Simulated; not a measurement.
# Fermi-contact shifts in LiFeP2O7

How far does Fe shift the 7Li, 31P and 17O resonances of LiFeP2O7 at 298 K?

Main program and level: unnamed code; DFT, PBEsol+U, plane-wave PAW, default files (PAW set soft_2), collinear spin, scalar-relativistic.

### 1. The structure

The cell holds 22 atoms: 2 Fe, 4 P, 14 O and 2 Li. Its edges and angles: a = 5.089 Å, b = 6.792 Å, c = 8.298 Å, α = 68.6°, β = 87.2°, γ = 87.4°.

The cell is a computed entry of the Materials Project; it need not be the form that is stable at ambient conditions. The atoms were relaxed beforehand at this level of theory at fixed cell, with all moments parallel.

### 2. All moments parallel

The hyperfine field is read from the state with all Fe moments parallel, which stands for the saturated paramagnet. A Hubbard U holds the open shell closer to the ion than the plain functional does, which changes how much spin reaches the ligands.

Contents of input.yaml:

```yaml
crystal:
  lattice:
    - [5.089395, 0.0, 0.0]
    - [0.313659, 6.784268, 0.0]
    - [0.39943, 3.011585, 7.72211]
  atoms:
    - { symbol: Fe, position: [0.2411170293, 0.2296485976, 0.7280929629], spin: 5.0 }
    - { symbol: Fe, position: [0.7559640054, 0.7914070882, 0.2697368861], spin: 5.0 }
    - { symbol: P, position: [0.7631361772, 0.8931319491, 0.8300163974] }
    - { symbol: P, position: [0.2374609844, 0.1112541602, 0.1733644618] }
    - { symbol: P, position: [0.7190163832, 0.5475853818, 0.6868848218] }
    - { symbol: P, position: [0.2817688728, 0.4567735236, 0.3065413734] }
    - { symbol: O, position: [0.4376428579, 0.4797612992, 0.6856427389] }
    - { symbol: O, position: [0.7106340022, 0.6635059186, 0.825212978] }
    - { symbol: O, position: [0.6776920065, 0.8562749179, 0.0179784818] }
    - { symbol: O, position: [0.5850488978, 0.0555111199, 0.6977462415] }
    - { symbol: O, position: [0.9572795673, 0.0603173603, 0.2504959209] }
    - { symbol: O, position: [0.4455258025, 0.9655056715, 0.2894129924] }
    - { symbol: O, position: [0.8143443351, 0.7101032813, 0.5151174825] }
    - { symbol: O, position: [0.265348624, 0.1172373973, 0.9883859749] }
    - { symbol: O, position: [0.5682588549, 0.5002497552, 0.3262202108] }
    - { symbol: O, position: [0.153833667, 0.2985144106, 0.4714375821] }
    - { symbol: O, position: [0.05604999, 0.9369448548, 0.7890709283] }
    - { symbol: O, position: [0.1141348398, 0.6594091092, 0.2210755656] }
    - { symbol: O, position: [0.9065790182, 0.3585545009, 0.7601689886] }
    - { symbol: O, position: [0.2879589325, 0.3486657955, 0.1613825072] }
    - { symbol: Li, position: [0.8032186688, 0.167972537, 0.4426969476] }
    - { symbol: Li, position: [0.2742864831, 0.8246443704, 0.9971025554] }
magnetization:
  spin_polarized: true
kpoints:
  mp_grid: { grid: [5, 4, 3] }
scf:
  lower_state_search: "off"
  occupations: { method: fermi_dirac, width: 0.02 }
hamiltonian:
  xc: pbesol
  hubbard: [{ species: Fe, l: d, u_eff: 4 }]
output:
  efg:
    contact_densities: true
    quadrupole_moments_barn: { O: -0.02558, Li: -0.0401 }
  forces: false
  write_density: true
  write_potential: true
  elf: true
  volumetric_format: npy
```

Command:

```sh
$ dft run input.yaml --threads 4 --pin off --max-ram 16384MiB --backend cpu --events-out ev --progress --plain --runs-dir out
```

Numbers of over 12 decimals in the logs are rounded to 6 here.

Log:

```text
[a pick of lines, long numbers rounded; other set-up, energy and force rows are left out]
Functional definition: PBEsol
Crystal: 22 atoms, lattice volume = 266.628 Å³
Basis set: ecut = 420 eV, 5223 PW (Γ)
Symmetry: 1 space group operations
Magnetic group: BNS 1.1 (UNI 1), of the structure as read, at distance tolerance 6.4e-5 Å
k-points: 31 of 60 (time reversal used)
Functional: x = pbesol(κ = 0.804, μ = 0.123457), c = pbesol(β = 0.046)
SCF iter   1: F=—  HF=-20139.116157 eV  |F-HF|=—  |Δ(HF+E_count)|=         —  Δρ=2.64e-1 (↑6.13e-2 ↓2.64e-1)  dr2=3.13e2  dr2_m=3.52e1  M=3.689 μB ∫|m|=4.342 μB  β_m=0.30  ethr=3.10e-3  ⟨swp⟩=7.1  Hψ=28157  notcnv=0  defer=148
preconditioner: auto → Kerker (q_TF=auto, 2.456 Å⁻¹)  [metal: Δε(μ)=0.002 eV  Ē_g=15.862 eV  σ=0.020 eV  W_gap=0.02  n_scr=62 (ndim 8)  ℏωp=25.1 eV  f_vac=0.093  D(μ)=12.32/eV (n_scr^D=108)]
SCF iter   2: F=—  HF=-20130.103203 eV  |F-HF|=—  |Δ(HF+E_count)|=    9.01e0  Δρ=8.86e-2 (↑5.66e-2 ↓8.86e-2)  dr2=3.54e1  dr2_m=2.22e0  M=10.000 μB ∫|m|=10.003 μB  β_m=1.00  ethr=3.10e-3  ⟨swp⟩=4.5  Hψ=14399  notcnv=0  defer=1125
preconditioner: auto → Resta (q_TF=auto, 2.456 Å⁻¹)  ε∞=3.5  [insulator: Δε(μ)=2.940 eV  Ē_g=16.031 eV  σ=0.020 eV  W_gap=1.00  n_scr=62 (ndim 8)  ℏωp=25.1 eV  f_vac=0.085  D(μ)=0.00/eV (n_scr^D=0)  ε∞_Penn≈3.5]
SCF iter   3: F=—  HF=-20122.678821 eV  |F-HF|=—  |Δ(HF+E_count)|=    7.42e0  Δρ=3.97e-2 (↑3.59e-2 ↓3.97e-2)  dr2=1.12e1  dr2_m=3.52e-2  M=10.000 μB ∫|m|=10.012 μB  β_m=1.00  ethr=3.10e-3  ⟨swp⟩=3.6  Hψ=12567  notcnv=0  defer=1153
SCF iter   4: F=—  HF=-20121.458435 eV  |F-HF|=—  |Δ(HF+E_count)|=    1.22e0  Δρ=1.79e-2 (↑1.27e-2 ↓1.79e-2)  dr2=1.07e0  dr2_m=1.21e-1  M=10.000 μB ∫|m|=10.010 μB  β_m=0.30  ethr=3.10e-3  ⟨swp⟩=3.6  Hψ=12462  notcnv=0  defer=1165
SCF iter   5: F=—  HF=-20122.060674 eV  |F-HF|=—  |Δ(HF+E_count)|=   6.02e-1  Δρ=1.31e-2 (↑9.88e-3 ↓1.31e-2)  dr2=1.26e0  dr2_m=1.35e-2  M=10.000 μB ∫|m|=10.019 μB  β_m=1.00  ethr=7.51e-4  ⟨swp⟩=3.6  Hψ=11462  notcnv=0  defer=1148
SCF iter   6: F=—  HF=-20122.070150 eV  |F-HF|=—  |Δ(HF+E_count)|=   9.48e-3  Δρ=6.71e-3 (↑6.71e-3 ↓6.22e-3)  dr2=4.65e-1  dr2_m=1.49e-3  M=10.000 μB ∫|m|=10.020 μB  β_m=0.30  ethr=7.51e-4  ⟨swp⟩=2.7  Hψ=8959  notcnv=0  defer=1148
SCF iter   7: F=—  HF=-20122.115211 eV  |F-HF|=—  |Δ(HF+E_count)|=   4.51e-2  Δρ=2.97e-3 (↑2.97e-3 ↓1.41e-3)  dr2=3.34e-2  dr2_m=7.14e-3  M=10.000 μB ∫|m|=10.020 μB  β_m=0.30  ethr=3.27e-4  ⟨swp⟩=2.5  Hψ=8425  notcnv=0  defer=1148
SCF iter   8: F=—  HF=-20122.175883 eV  |F-HF|=—  |Δ(HF+E_count)|=   6.07e-2  Δρ=2.12e-3 (↑2.12e-3 ↓1.25e-3)  dr2=9.24e-3  dr2_m=5.43e-3  M=10.000 μB ∫|m|=10.021 μB  β_m=0.30  ethr=2.35e-5  ⟨swp⟩=3.4  Hψ=10222  notcnv=0  defer=1150
SCF iter   9: F=—  HF=-20122.212761 eV  |F-HF|=—  |Δ(HF+E_count)|=   3.69e-2  Δρ=2.38e-3 (↑1.06e-3 ↓2.38e-3)  dr2=8.19e-3  dr2_m=6.68e-3  M=10.000 μB ∫|m|=10.022 μB  β_m=0.30  ethr=6.51e-6  ⟨swp⟩=2.8  Hψ=10068  notcnv=0  defer=1150
SCF iter  10: F=—  HF=-20122.228386 eV  |F-HF|=—  |Δ(HF+E_count)|=   1.56e-2  Δρ=1.50e-3 (↑7.62e-4 ↓1.50e-3)  dr2=3.14e-3  dr2_m=2.88e-3  M=10.000 μB ∫|m|=10.023 μB  β_m=0.30  ethr=5.76e-6  ⟨swp⟩=2.1  Hψ=5394  notcnv=0  defer=1150
SCF iter  11: F=—  HF=-20122.236270 eV  |F-HF|=—  |Δ(HF+E_count)|=   7.88e-3  Δρ=7.14e-4 (↑7.14e-4 ↓5.62e-4)  dr2=2.83e-4  dr2_m=9.27e-4  M=10.000 μB ∫|m|=10.024 μB  β_m=1.00  ethr=2.21e-6  ⟨swp⟩=2.1  Hψ=9796  notcnv=0  defer=1150
SCF iter  12: F=—  HF=-20122.241226 eV  |F-HF|=—  |Δ(HF+E_count)|=   4.96e-3  Δρ=2.73e-4 (↑1.22e-4 ↓2.73e-4)  dr2=1.89e-4  dr2_m=6.81e-5  M=10.000 μB ∫|m|=10.026 μB  β_m=0.30  ethr=1.99e-7  ⟨swp⟩=2.2  Hψ=9683  notcnv=0  defer=1150
SCF iter  13: F=—  HF=-20122.243302 eV  |F-HF|=—  |Δ(HF+E_count)|=   2.08e-3  Δρ=1.65e-4 (↑1.12e-4 ↓1.65e-4)  dr2=7.58e-5  dr2_m=3.05e-5  M=10.000 μB ∫|m|=10.027 μB  β_m=1.00  ethr=1.33e-7  ⟨swp⟩=2.0  Hψ=9775  notcnv=0  defer=1150
SCF iter  14: F=—  HF=-20122.244286 eV  |F-HF|=—  |Δ(HF+E_count)|=   9.84e-4  Δρ=8.91e-5 (↑3.92e-5 ↓8.91e-5)  dr2=1.05e-5  dr2_m=5.47e-6  M=10.000 μB ∫|m|=10.027 μB  β_m=0.30  ethr=5.34e-8  ⟨swp⟩=2.0  Hψ=10442  notcnv=0  defer=1150
SCF iter  15: F=—  HF=-20122.244897 eV  |F-HF|=—  |Δ(HF+E_count)|=   6.11e-4  Δρ=7.97e-5 (↑3.49e-5 ↓7.97e-5)  dr2=7.24e-6  dr2_m=4.28e-6  M=10.000 μB ∫|m|=10.027 μB  β_m=0.65  ethr=7.41e-9  ⟨swp⟩=2.0  Hψ=9616  notcnv=0  defer=1150
SCF iter  16: F=—  HF=-20122.245627 eV  |F-HF|=—  |Δ(HF+E_count)|=   7.30e-4  Δρ=1.23e-4 (↑5.92e-5 ↓1.23e-4)  dr2=5.98e-5  dr2_m=4.66e-6  M=10.000 μB ∫|m|=10.027 μB  β_m=0.54  ethr=5.10e-9  ⟨swp⟩=3.3  Hψ=12533  notcnv=0  defer=1150
SCF iter  17: F=—  HF=-20122.245617 eV  |F-HF|=—  |Δ(HF+E_count)|=   9.97e-6  Δρ=4.14e-5 (↑1.19e-5 ↓4.14e-5)  dr2=1.98e-6  dr2_m=1.34e-6  M=10.000 μB ∫|m|=10.027 μB  β_m=0.75  ethr=5.10e-9  ⟨swp⟩=2.0  Hψ=9573  notcnv=0  defer=1150
SCF iter  18: F=—  HF=-20122.245621 eV  |F-HF|=—  |Δ(HF+E_count)|=   3.28e-6  Δρ=1.26e-5 (↑4.19e-6 ↓1.26e-5)  dr2=3.19e-7  dr2_m=1.04e-7  M=10.000 μB ∫|m|=10.027 μB  β_m=0.88  ethr=1.39e-9  ⟨swp⟩=2.0  Hψ=9441  notcnv=0  defer=1150
SCF iter  19: F=-20122.245621 eV  HF=-20122.245621 eV  |F-HF|=6.64e-8  |Δ(HF+E_count)|=   1.58e-7  Δρ=3.79e-6 (↑2.58e-6 ↓3.79e-6)  dr2=8.05e-8  dr2_m=3.63e-9  M=10.000 μB ∫|m|=10.027 μB  ethr=7.04e-11  ⟨swp⟩=15.9  Hψ=32630  notcnv=0
[...]
atom   4  P  V_zz =    +4.723724   η = 0.2454   by run symmetry: allowed
            electrostatic potential = -1487.996322 V   contact ρ = 15949.635769 e/Å³   contact ρ_s (e/Å³): all electrons +0.434896, valence +0.427404
  atom   5  P  V_zz =    +4.563976   η = 0.0556   by run symmetry: allowed
            electrostatic potential = -1488.130028 V   contact ρ = 15949.364599 e/Å³   contact ρ_s (e/Å³): all electrons +0.595000, valence +0.584695
  atom   6  P  V_zz =    +4.727101   η = 0.2021   by run symmetry: allowed
            electrostatic potential = -1487.776682 V   contact ρ = 15949.997494 e/Å³   contact ρ_s (e/Å³): all electrons +0.283633, valence +0.279281
  atom   7  O  V_zz =    +9.722769   η = 0.1236   by run symmetry: allowed   C_q = -6.0137 MHz
            electrostatic potential = -619.443176 V   contact ρ = 2142.540157 e/Å³   contact ρ_s (e/Å³): all electrons +0.860200, valence +1.066655
  atom   8  O  V_zz =   +13.575161   η = 0.2903   by run symmetry: allowed   C_q = -8.3965 MHz
            electrostatic potential = -618.275808 V   contact ρ = 2141.239130 e/Å³   contact ρ_s (e/Å³): all electrons +0.157408, valence +0.199963
  atom   9  O  V_zz =   +10.148743   η = 0.4009   by run symmetry: allowed   C_q = -6.2772 MHz
            electrostatic potential = -619.228298 V   contact ρ = 2142.077296 e/Å³   contact ρ_s (e/Å³): all electrons +0.793567, valence +0.895056
  atom  10  O  V_zz =    +9.207451   η = 0.6068   by run symmetry: allowed   C_q = -5.6950 MHz
            electrostatic potential = -619.215087 V   contact ρ = 2142.815159 e/Å³   contact ρ_s (e/Å³): all electrons +0.582722, valence +0.681338
  atom  11  O  V_zz =    +8.646275   η = 0.6834   by run symmetry: allowed   C_q = -5.3479 MHz
            electrostatic potential = -619.357406 V   contact ρ = 2142.861541 e/Å³   contact ρ_s (e/Å³): all electrons +0.598265, valence +0.739804
  atom  12  O  V_zz =    +9.579835   η = 0.2571   by run symmetry: allowed   C_q = -5.9253 MHz
            electrostatic potential = -619.442636 V   contact ρ = 2142.769301 e/Å³   contact ρ_s (e/Å³): all electrons +0.795008, valence +0.974276
  atom  13  O  V_zz =    +9.324325   η = 0.2354   by run symmetry: allowed   C_q = -5.7673 MHz
            electrostatic potential = -619.455589 V   contact ρ = 2142.669944 e/Å³   contact ρ_s (e/Å³): all electrons +0.799042, valence +0.982622
  atom  14  O  V_zz =   +10.608860   η = 0.3226   by run symmetry: allowed   C_q = -6.5618 MHz
            electrostatic potential = -619.365413 V   contact ρ = 2141.744930 e/Å³   contact ρ_s (e/Å³): all electrons +0.923250, valence +1.029882
  atom  15  O  V_zz =    +9.056155   η = 0.5583   by run symmetry: allowed   C_q = -5.6014 MHz
            electrostatic potential = -619.195584 V   contact ρ = 2143.016659 e/Å³   contact ρ_s (e/Å³): all electrons +0.626917, valence +0.728082
  atom  16  O  V_zz =    +9.011956   η = 0.4610   by run symmetry: allowed   C_q = -5.5741 MHz
            electrostatic potential = -618.999857 V   contact ρ = 2142.632676 e/Å³   contact ρ_s (e/Å³): all electrons +0.629957, valence +0.732609
  atom  17  O  V_zz =    +8.983301   η = 0.2558   by run symmetry: allowed   C_q = -5.5564 MHz
            electrostatic potential = -619.230367 V   contact ρ = 2142.834551 e/Å³   contact ρ_s (e/Å³): all electrons +0.524583, valence +0.620978
  atom  18  O  V_zz =    +9.669315   η = 0.4547   by run symmetry: allowed   C_q = -5.9807 MHz
            electrostatic potential = -619.044976 V   contact ρ = 2142.215913 e/Å³   contact ρ_s (e/Å³): all electrons +0.676376, valence +0.763829
  atom  19  O  V_zz =    +9.821695   η = 0.1379   by run symmetry: allowed   C_q = -6.0749 MHz
            electrostatic potential = -619.566509 V   contact ρ = 2142.406223 e/Å³   contact ρ_s (e/Å³): all electrons +0.939346, valence +1.123709
  atom  20  O  V_zz =   +13.151015   η = 0.4606   by run symmetry: allowed   C_q = -8.1342 MHz
            electrostatic potential = -618.118159 V   contact ρ = 2141.634099 e/Å³   contact ρ_s (e/Å³): all electrons +0.095836, valence +0.134775
  atom  21  Li V_zz =    -0.124447   η = 0.9170   by run symmetry: allowed   C_q = +0.1207 MHz
            electrostatic potential = -166.704392 V   contact ρ = 92.795362 e/Å³   contact ρ_s (e/Å³): all electrons +0.007213, valence +0.006959
  atom  22  Li V_zz =    +0.122399   η = 0.5158   by run symmetry: allowed   C_q = -0.1187 MHz
            electrostatic potential = -167.430673 V   contact ρ = 93.003841 e/Å³   contact ρ_s (e/Å³): all electrons +0.005292, valence +0.005247
--- Band table (eV; the first three rows and the last of 62) ---
  k-point 0 ↑: bands = ["-87.2387", "-87.1642", "-53.3556", "-53.3052", "-53.2890", "-53.2728", "-53.2357", "-53.1933", "-39.2129", "-38.7134", "-17.4754", "-17.3085", "-16.1420", "-16.0469", "-14.9743", "-14.7630", "-14.4182", "-14.2101", "-14.1908", "-14.1280", "-14.0638", "-14.0009", "-13.9408", "-13.9336", "-6.1241", "-6.0636", "-4.6944", "-4.4694", "-3.8287", "-3.7806", "-3.5804", "-3.2724", "-3.1637", "-2.9552" [...]
  k-point 1 ↑: bands = ["-87.2387", "-87.1642", "-53.3556", "-53.3052", "-53.2890", "-53.2728", "-53.2357", "-53.1933", "-39.2129", "-38.7134", "-17.4537", "-17.3218", "-16.1481", "-16.0790", "-14.9276", "-14.7959", "-14.3862", "-14.2039", "-14.1690", "-14.1348", "-14.0676", "-14.0208", "-13.9427", "-13.9373", "-6.2290", "-6.1362", "-4.4982", "-4.3025", "-3.8322", "-3.7694", "-3.5956", "-3.4150", "-3.1747", "-2.9913" [...]
  k-point 2 ↑: bands = ["-87.2387", "-87.1642", "-53.3556", "-53.3052", "-53.2890", "-53.2728", "-53.2357", "-53.1933", "-39.2129", "-38.7134", "-17.4408", "-17.2939", "-16.2173", "-16.1356", "-14.8915", "-14.7056", "-14.4020", "-14.2155", "-14.1745", "-14.1378", "-14.0712", "-14.0176", "-13.9382", "-13.9292", "-6.2458", "-6.1911", "-4.5797", "-4.3699", "-3.8242", "-3.7707", "-3.6072", "-3.2810", "-3.1412", "-2.9614" [...]
  k-point 30 ↓: bands = ["-82.1919", "-82.1233", "-48.4131", "-48.3644", "-48.3476", "-48.3426", "-48.3039", "-48.2829", "-39.2109", "-38.7119", "-17.3242", "-17.1939", "-16.0516", "-15.9398", "-14.7159", "-14.5792", "-14.3148", "-14.1660", "-14.0915", "-13.9813", "-13.9121", "-13.8344", "-13.7795", "-13.7514", "-6.0953", "-5.9966", "-3.4406", "-3.2325", "-2.8189", "-2.6306", "-2.2609", "-2.0193", "-1.8843", "-1.6920 [...]
Occupation matrices written to <dir>
[key lines of the parts left out:]
SCF converged after 19 iterations
Magnetization: 10.0000 μB (76.0000 up, 66.0000 down)
Free energy (F): -20122.245621 eV
Fermi energy:    4.747784 eV
```

It took 2.1 min on 4 threads of Intel Xeon Platinum 8259CL at 2.50GHz (Skylake/Cascade Lake), shared host; peak memory 1.8 GiB.

The cell holds 10.00 μB on 2 Fe, so S = 2.50. The contact field is B = (2μ₀/3) μB ρ_s, 7.769 T for 1 e/Å³, and A_iso = γB/(2πS) sums over all ions. The valence part leaves out the polarisation of the shells that the files keep in the core (H has none; for Li and Na most or all inner electrons count as valence):

| site | atom | atoms in cell | links to Fe | field (T) | valence part (T) | A_iso (MHz) |
| --- | --- | --- | --- | --- | --- | --- |
| Li(1) | 21 | 1 | 4 Fe through links of 108 to 113° (2) and 118 to 122° (2) | 0.0560 | 0.0541 | 0.371 |
| Li(2) | 22 | 1 | 3 Fe through links of 88 to 91° (2) and 109 to 113° (2) | 0.0411 | 0.0408 | 0.272 |
| P(1) | 3 | 1 | 3 Fe through links of 127 to 132° (2) and 152° (1) | 2.79 | 2.74 | 19.2 |
| P(2) | 4 | 1 | 3 Fe through links of 125° (1), 139° (1) and 159° (1) | 3.38 | 3.32 | 23.3 |
| P(3) | 5 | 1 | 3 Fe through links of 139 to 146° (3) | 4.62 | 4.54 | 31.9 |
| P(4) | 6 | 1 | 3 Fe through links of 129 to 138° (3) | 2.20 | 2.17 | 15.2 |
| O(1) | 7 | 1 | bonded to 1 Fe at 1.92 Å | 6.68 | 8.29 | -15.4 |
| O(2) | 8 | 1 | no Fe within 3.2 Å | 1.22 | 1.55 | -2.82 |
| O(3) | 9 | 1 | bonded to 1 Fe at 2.03 Å | 6.17 | 6.95 | -14.2 |
| O(4) | 10 | 1 | bonded to 1 Fe at 2.12 Å | 4.53 | 5.29 | -10.5 |
| O(5) | 11 | 1 | bonded to 1 Fe at 2.09 Å | 4.65 | 5.75 | -10.7 |
| O(6) | 12 | 1 | bonded to 1 Fe at 1.97 Å | 6.18 | 7.57 | -14.3 |
| O(7) | 13 | 1 | bonded to 1 Fe at 1.94 Å | 6.21 | 7.63 | -14.3 |
| O(8) | 14 | 1 | bonded to 1 Fe at 2.02 Å | 7.17 | 8.00 | -16.6 |
| O(9) | 15 | 1 | bonded to 1 Fe at 2.12 Å | 4.87 | 5.66 | -11.2 |
| O(10) | 16 | 1 | bonded to 1 Fe at 2.07 Å | 4.89 | 5.69 | -11.3 |
| O(11) | 17 | 1 | bonded to 1 Fe at 2.12 Å | 4.08 | 4.82 | -9.41 |
| O(12) | 18 | 1 | bonded to 1 Fe at 2.08 Å | 5.26 | 5.93 | -12.1 |
| O(13) | 19 | 1 | bonded to 1 Fe at 1.93 Å | 7.30 | 8.73 | -16.9 |
| O(14) | 20 | 1 | no Fe within 3.2 Å | 0.745 | 1.05 | -1.72 |

Spin density in the bc plane at fractional x = 0.265, with atoms of Fe and P and O and Li within 0.2 Å of it.

Ten even steps from '_' (0.0 e/Å³) to '@' (7.2 e/Å³), each cell a mean:
```
______________________________________
______________________________________
______________________________________
______________________________________
______::::____________________________
______==@@==__________________________
______--@@**..________________________
________::::__________________________
______________________________________
______________________________________
______________________________________
______________________________________
______________________________________
______________________________________
______________________________________
______________________________________
______________________________________
______________________________________
______________________________________
______________________________________
______________________________________
______________________________________
______________________________________
```
Columns run along b (6.8 Å), rows up along c (8.3 Å). Atoms in or near the plane, at fractional coordinates: Fe at (0.23, 0.73), P at (0.11, 0.17), P at (0.46, 0.31), O at (0.12, 0.99), O at (0.35, 0.16), Li at (0.82, 0.00).

[end of part 1 of 2]

[Logs are printed without paths, hosts, clocks, repeated set-up lines and the standing remarks that a program may print on its own settings, such as how far it seeks lower states.]

[Hosts, paths, dates, database ids (printed as entryN), source tags and the programs' standing remarks are cut or masked in the printed files.]
